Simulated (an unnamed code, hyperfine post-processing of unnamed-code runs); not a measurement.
# 7Li NMR of paramagnetic LiFePO4, part 2 of 2

Wanted: contact shifts and dipolar anisotropies of 7Li, 31P and 17O in paramagnetic LiFePO4 at 320 K.

DFT, PBEsol+U, plane-wave PAW, default files, collinear spin, scalar-relativistic.

So far. Step 2 (Saturated spin state): Spin density in the ac plane at fractional y = 0.723, with atoms of Fe and O within 0.2 Å of it.

In doubt: where a d or f shell is part filled, a hybrid can land on a higher state (unnamed code), so the values of those runs are not to be relied on.

### Step 3. One ion reversed at a time

Above the ordering point the moments are not free: their couplings set the Weiss constant, which scales every shift. Reversing one ion measures these couplings, and shows at once how much of each shift that ion sends.

File input.yaml:

```yaml
crystal:
  lattice:
    - [8.739022, 0.0, 0.0]
    - [0.0, 4.369511, 0.0]
    - [-2.1847555, -2.1847555, 4.626006]
  atoms:
    - { symbol: Fe, position: [0.1249991142, 0.7499996251, 0.499997642], spin: -3.3 }
    - { symbol: Fe, position: [0.6249991142, 0.7499996251, 0.499997642], spin: 3.3 }
    - { symbol: P, position: [-1.2647e-06, -2.404e-06, -4.6982e-06] }
    - { symbol: P, position: [0.4999987353, -2.404e-06, -4.6982e-06] }
    - { symbol: O, position: [0.3372014317, 0.0847039048, 0.8074237831] }
    - { symbol: O, position: [0.8372014317, 0.0847039048, 0.8074237831] }
    - { symbol: O, position: [0.4576491755, 0.8669853607, 0.1925770416] }
    - { symbol: O, position: [0.9576491755, 0.8669853607, 0.1925770416] }
    - { symbol: O, position: [0.0665096541, 0.7227175195, 0.8074231294] }
    - { symbol: O, position: [0.5665096541, 0.7227175195, 0.8074231294] }
    - { symbol: O, position: [0.1386390282, 0.3255927266, 0.1925758332] }
    - { symbol: O, position: [0.6386390282, 0.3255927266, 0.1925758332] }
    - { symbol: Li, position: [0.2500028609, 0.5000032675, 7.2689e-06] }
    - { symbol: Li, position: [0.7500028609, 0.5000032675, 7.2689e-06] }
magnetization:
  spin_polarized: true
kpoints:
  mp_grid: { grid: [3, 6, 5] }
scf:
  lower_state_search: "off"
  occupations: { method: fermi_dirac, width: 0.02 }
hamiltonian:
  xc: pbesol
  hubbard: [{ species: Fe, l: d, u_eff: 4 }]
output:
  efg:
    contact_densities: true
    quadrupole_moments_barn: { O: -0.02558, Li: -0.0401 }
  forces: false
```

On the command line:

```sh
$ dft run input.yaml --threads 4 --pin off --max-ram 8192MiB --backend cpu --events-out ev --progress --plain --runs-dir out
```

Output:

```text
[a pick of lines, long numbers rounded; other set-up, energy and force rows are left out]
[...]
atom   1  Fe V_zz =   +14.079457   η = 0.0013   by run symmetry: allowed
[...]
atom   2  Fe V_zz =   +14.079457   η = 0.0013   by run symmetry: allowed
[...]
atom   3  P  V_zz =    -0.047006   η = 0.0728   by run symmetry: allowed
[...]
atom   4  P  V_zz =    -0.047006   η = 0.0728   by run symmetry: allowed
[...]
atom   5  O  V_zz =    +9.240245   η = 0.4140   by run symmetry: allowed   C_q = -5.7153 MHz
[...]
atom   6  O  V_zz =    +9.240245   η = 0.4140   by run symmetry: allowed   C_q = -5.7153 MHz
[...]
atom   7  O  V_zz =    +9.249135   η = 0.4159   by run symmetry: allowed   C_q = -5.7208 MHz
[...]
atom   8  O  V_zz =    +9.249135   η = 0.4159   by run symmetry: allowed   C_q = -5.7208 MHz
[...]
atom   9  O  V_zz =    +9.246950   η = 0.4154   by run symmetry: allowed   C_q = -5.7194 MHz
[...]
atom  10  O  V_zz =    +9.246950   η = 0.4154   by run symmetry: allowed   C_q = -5.7194 MHz
[...]
atom  11  O  V_zz =    +9.244904   η = 0.4143   by run symmetry: allowed   C_q = -5.7182 MHz
[...]
atom  12  O  V_zz =    +9.244904   η = 0.4143   by run symmetry: allowed   C_q = -5.7182 MHz
[...]
atom  13  Li V_zz =    +0.225191   η = 0.0001   by run symmetry: allowed   C_q = -0.2183 MHz
[...]
atom  14  Li V_zz =    +0.225191   η = 0.0001   by run symmetry: allowed   C_q = -0.2183 MHz
[...]
Occupation matrices written to <dir>
```

It took 22 s on 4 threads of Intel Xeon Platinum 8375C at 2.90GHz (Ice Lake), shared host; peak memory 1.2 GiB; 84 s of CPU time.

The parallel state has -15275.2444 eV at zero smearing. Each flip reverses one ion with all its periodic images. It gives an energy and, by half the change of the contact field, the share of that set of ions in each shift at 320 K (ppm; atoms of one site can get unlike shares):

| atom reversed | energy (eV) | change (meV) | Li | P | O |
| --- | --- | --- | --- | --- | --- |
| Fe1 | -15275.2483 | -4.0 | -82 / -23 | 2340 / 6970 | 121 to 11200, 8 values |

In mean-field theory Θ = ΔE (S + 1) / (6 S k_B): Θ = -12 K. Couplings between an ion and its own images are missing, and in this cell images lie no farther than 1.2 times the shortest distance between magnetic ions, so couplings that may matter are lost and this Θ is not relied on. Θ = 0 is used for the shifts.

### Step 4. Cost against result

Spin transfer to the ligands hangs on how far the functional delocalises the open shell, so other levels show how much the fields depend on it.

Contact fields (T) with all moments parallel; times on 4 threads of Intel Xeon Platinum 8375C at 2.90GHz (Ice Lake), shared host. PBE0 ran on a 2×4×4 mesh, against 3×6×5 for the first row.

| level | moment (μB) | time | Li | P | O |
| --- | --- | --- | --- | --- | --- |
| PBEsol +U Fe 4 eV | 8.00 | 46 s | -0.0250 | 2.22 | 2.70 |
| PBEsol | 8.00 | 30 s | -0.0204 | 2.11 | 3.48 |
| LDA +U Fe 5.3 eV | 8.00 | 35 s | -0.0315 | 1.97 | 2.30 |
| PBE0 (in doubt) | 8.00 | 3.7 min | -0.0411 | 1.86 | 3.38 |

### Step 5. Shifts at temperature

The shift is δ = B · g μB (S + 1) / (3 k_B (T − Θ)) with g = 2; at 320 K and Θ = 0 K one tesla gives 4198 ppm. The anisotropy is a sum over point dipoles on the Fe ions, scaled alike; on atoms bound to Fe, spin in their own p shell adds an anisotropy that this leaves out.

| site | nucleus | δ_iso (ppm) | with the calculated Θ | reduced anisotropy (ppm) | asymmetry |
| --- | --- | --- | --- | --- | --- |
| Li | 7Li | -105 | -101 | 878 | 0.00 |
| P | 31P | 9310 | 8990 | 878 | 0.00 |
| O | 17O | 11300 | 10900 | 3630 | 0.09 |

The reduced anisotropy is δ_zz − δ_iso, with zz the principal value farthest from δ_iso. The Weiss constant adds its own doubt: exchange couplings from semilocal functionals with a U can miss even their sign, and a Θ lower by 100 K would lower every shift by 24 %.

7Li MAS at 11.7 T (193.6 MHz), 62.5 kHz, 320 K; contact and dipolar shift alone, no orbital or quadrupolar part; lines under 1.5 % of the strongest are left out. Lines of the NMR spectrum (strongest = 100):

| position (ppm) | label | intensity |
| --- | --- | --- |
| -1073.4 | Li -3 | 1.8 |
| -750.6 | Li -2 | 14 |
| -427.8 | Li -1 | 95 |
| -105.0 | Li centre | 100 |
| 217.8 | Li +1 | 38 |
| 540.6 | Li +2 | 32 |
| 863.4 | Li +3 | 6.5 |
| 1186.2 | Li +4 | 1.6 |

31P MAS at 11.7 T (201.8 MHz), 62.5 kHz, 320 K; contact and dipolar shift alone, no orbital or quadrupolar part; lines under 1.5 % of the strongest are left out. Lines of the NMR spectrum (strongest = 100):

| position (ppm) | label | intensity |
| --- | --- | --- |
| 8381.9 | P -3 | 2.1 |
| 8691.6 | P -2 | 16 |
| 9001.2 | P -1 | 100 |
| 9310.9 | P centre | 94 |
| 9620.5 | P +1 | 38 |
| 9930.2 | P +2 | 35 |
| 10239.8 | P +3 | 7.6 |
| 10549.5 | P +4 | 2.0 |

### Step 6. What came out

- spin of Fe: 2.00
- Weiss constant, mean field (rough, not used): -12 K
- 7Li contact shift at 320 K, Θ = 0 K: -105 ppm
- 31P contact shift at 320 K, Θ = 0 K: 9310 ppm
- 17O contact shift at 320 K, Θ = 0 K: 11300 ppm

At 320 K the Fe moments shift 7Li on Li by -105 ppm, 31P on P by 9310 ppm and 17O on O by 11300 ppm, scaled with a pure Curie law. No measured Weiss constant is at hand, and the one from single flips is too rough to scale with, so the shifts are given for a pure Curie law; each 30 K of Θ would move them by about 9 %. The flip reverses only 2 of the 4 nearest couplings; if all are alike and farther ones are small, Θ would be near -23 K, and at 320 K every shift would be 0.93 times the value at Θ = 0. The calculated Θ of -12 K would multiply them by 0.97. Over the levels shown that keep the moment and carry no mark, the field at Li runs from -0.0315 T (LDA +U Fe 5.3 eV) to -0.0204 T (PBEsol). 2 further runs of this session (trial settings, or flips that did not finish) are not shown. The shift of Li is negative: the spin density at the nucleus is opposite to the Fe moments, the mark of spin polarisation outweighing delocalisation. All this holds only well above the ordering temperature and the strongest exchange, neither of which is computed. The orbital (chemical) shift and the pseudocontact shift from g anisotropy are not included. The moment is taken as spin only; Fe in this state can carry an orbital part, which raises the real effective moment. For anions bound to the magnetic ion the point-dipole anisotropy lacks the spin in their own p orbitals, and their lines are broad and relax fast. The dipole sum is for a spherical crystallite; bulk susceptibility, which broadens real lines, and quadrupolar couplings are left out.

[Logs are printed without paths, hosts, clocks, repeated set-up lines and the standing remarks that a program may print on its own settings, such as how far it seeks lower states.]

[Hosts, paths, dates, database ids (printed as entryN), source tags and the programs' standing remarks are cut or masked in the printed files.]
